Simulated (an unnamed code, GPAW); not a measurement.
# Accuracy in the optics of Ga2SO (model structure), part 2 of 2

Aim: to see which settings the spectrum of Ga2SO (model structure) depends on. The cell was made here by substitution or stacking, whether or not such a phase is known. The cell is first relaxed with the unnamed code.

GPAW 26.7.0; DFT, RPBE, plane-wave PAW (GPAW data sets), scalar-relativistic, RPA, optical limit.

So far. Step 3 (Ground state): There is a gap, 1.52 eV on this mesh (points off the mesh can give less), so no carriers' term is needed. Step 6 (Scissors of 1.5 eV): The static polarisability goes from 2.96 to 2.31 Å.

## 7. Broadening, 0.02 eV (continued)

The absorbance of the free sheet has structure finer than the step of the table below, so its rows give means over 0.5 eV, whole bins alone (the curve runs from 0 to 19.2 eV). Peaks (eV: height): base run 4.33: 11.4, 5.51: 17.4, 6.07: 22.7; broadening, 0.02 eV 4.33: 13.1, 5.22: 14.8, 5.51: 19.7, 6.07: 25.2, 6.76: 17.3, 7.50: 16.4, 8.83: 11.6.

The runs together. The absorbance of the free sheet by photon energy; means over each step:

| photon energy (eV) | base run (%) | broadening, 0.02 eV (%) |
| --- | --- | --- |
| 0.5 | 0.00297 | 0.00119 |
| 1.0 | 0.0158 | 0.00635 |
| 1.5 | 0.258 | 0.249 |
| 2.0 | 0.499 | 0.431 |
| 2.5 | 1.81 | 1.85 |
| 3.0 | 2.63 | 2.62 |
| 3.5 | 4.09 | 4.08 |
| 4.0 | 6.33 | 6.32 |
| 4.5 | 7.75 | 7.79 |
| 5.0 | 8.53 | 8.43 |
| 5.5 | 14.4 | 14.4 |
| 6.0 | 18.9 | 19.4 |
| 6.5 | 15.9 | 15.8 |
| 7.0 | 14.2 | 14.1 |
| 7.5 | 14.5 | 14.7 |
| 8.0 | 10.6 | 10.5 |
| 8.5 | 9.16 | 9.03 |
| 9.0 | 8.70 | 8.74 |
| 9.5 | 7.90 | 7.86 |
| 10.0 | 7.24 | 7.14 |
| 10.5 | 7.34 | 7.37 |
| 11.0 | 6.74 | 6.74 |
| 11.5 | 6.46 | 6.43 |
| 12.0 | 6.84 | 6.89 |
| 12.5 | 5.78 | 5.67 |
| 13.0 | 6.48 | 6.56 |
| 13.5 | 5.33 | 5.31 |
| 14.0 | 4.54 | 4.52 |
| 14.5 | 3.66 | 3.55 |
| 15.0 | 4.25 | 4.30 |
| 15.5 | 3.59 | 3.53 |
| 16.0 | 3.47 | 3.47 |
| 16.5 | 3.02 | 2.99 |
| 17.0 | 2.95 | 2.93 |
| 17.5 | 2.88 | 2.87 |
| 18.0 | 2.56 | 2.52 |
| 18.5 | 2.67 | 2.67 |

The static polarisability stays at 2.96 Å.

## 8. Fewer bands

How many empty bands does the window need?

df.py

```python
from gpaw.response.df import DielectricFunction

df = DielectricFunction('full.gpw', frequencies={'type': 'nonlinear', 'domega0': 0.03, 'omega2': 8},
                        ecut=50,
                        eta=0.05,
                        nbands=22,
                        truncation='2D',
                        txt='df.txt')
for direction in ['x']:
    df.get_polarizability(xc='RPA', direction=direction, filename=f'df_{direction}.csv')
```

The run is started by

```console
OMP_NUM_THREADS=1 python df.py
```

Numbers of over 12 decimals in the logs are rounded to 6 here.

The log of the run:

```text
Using integrator: PointIntegrator
NonLinearFrequencyDescriptor(from 0.000 to 29.487 eV, 390 points)
Nonperiodic BCs:  [False False  True]
Using integrator: PointIntegrator
NonLinearFrequencyDescriptor(from 0.000 to 29.487 eV, 390 points)
Nonperiodic BCs:  [False False  True]

Calculating chi0 body with:
    Ground state adapter containing:
    Number of spins: 1
    Number of kpoints: 576
    Number of irreducible kpoints: 61
    Number of completely occupied states: 9
    Number of partially occupied states: 9

    Linear response parametrization:
    q_c: [0.0, 0.0, 0.0]
[...]
Calculating chi0 optical extensions with:
    Ground state adapter containing:
    Number of spins: 1
    Number of kpoints: 576
    Number of irreducible kpoints: 61
    Number of completely occupied states: 9
    Number of partially occupied states: 9

    Linear response parametrization:
    Number of frequency points: 390
    Planewave cutoff: 50.0
    Number of bands: 22
    Number of planewaves: 137
    Broadening (eta): 0.05
Integrating chi0 head and wings.

Symmetries of q_c:
    Direct symmetries (Uq -> q): 6
    Indirect symmetries (TUq -> q): 6
In total 12 allowed symmetries.

61 groups of equivalent kpoints. 89.409722% reduction.

Integral kind: spectral function wings
```

This step gave:

| Item | Value |
| --- | --- |
| static polarisability along x | 2.914 Å |

The runs together. Absorbance of the free sheet against photon energy; read off at these points:

```csv
photon energy (eV),base run (%),fewer bands (%)
0.00,0,0
0.50,0.00265,0.00265
1.00,0.0141,0.0141
1.50,0.252,0.252
2.00,0.265,0.266
2.50,1.91,1.91
3.00,2.55,2.54
3.50,4.31,4.28
4.00,5.57,5.54
4.33,11.4,11.5
4.50,6.69,6.76
5.00,6.83,6.81
5.22,13.4,13.2
5.50,16.9,16.8
6.00,19.6,-
6.07,22.6,-
6.50,14.0,-
6.71,16.5,-
7.00,13.5,-
7.50,15.3,-
8.00,9.50,-
8.50,9.28,-
9.00,8.30,-
9.50,8.26,-
10.00,6.52,-
10.50,6.82,-
11.00,6.70,-
11.50,6.30,-
12.00,7.33,-
12.50,6.01,-
13.00,6.67,-
13.50,5.18,-
14.00,4.66,-
14.50,3.37,-
15.00,4.32,-
15.50,3.55,-
16.00,3.60,-
16.50,3.08,-
17.00,2.91,-
17.50,2.73,-
18.00,2.49,-
18.50,2.74,-
19.00,2.48,-
```

The static polarisability goes from 2.96 to 2.91 Å.

## 9. Result

The series side by side:

```
no.                       run  static polarisability along x (Å)
  1  dielectric function, RPA                              2.957
  2        scissors of 1.5 eV                              2.313
  3       broadening, 0.02 eV                              2.957
  4               fewer bands                              2.914
```

## 10. Outcome

| Quantity | Value |
| --- | --- |
| static polarisability along x | 2.96 Å |

The static polarisability moves most in “scissors of 1.5 eV” (-22 %) and “fewer bands” (-1 %). It changes by under 1 % in “broadening, 0.02 eV”. On the mesh the gap is 1.52 eV and the least direct gap 1.52 eV. Across the runs of step 9 the static polarisability along x runs from 2.31 Å (scissors of 1.5 eV) to 2.96 Å (broadening, 0.02 eV). Excitons and phonon-assisted transitions are missing; RPBE gaps are as a rule too small, which pulls the onset down and the polarisability up. The curves end at 19 eV, about where the summed bands run out. GPAW gives the polarisability directly, with the Coulomb interaction cut off across the sheet. In this version of GPAW the matrix elements of the optical limit are incomplete, which can lower ε − 1 by up to a tenth where first-row anions or d states rule, and shift it by more in d metals. In the base run the sum runs over mesh points 0.09 Å⁻¹ apart with no interpolation, so peaks are partly noise of the mesh and static values carry its error.

[Machine, clock and banner lines and Python warnings are left out of the logs.]

[Logs are printed without paths, hosts, clocks, repeated set-up lines and the standing remarks that a program may print on its own settings, such as how far it seeks lower states.]

[Hosts, paths, dates, database ids (printed as entryN), source tags and the programs' standing remarks are cut or masked in the printed files.]
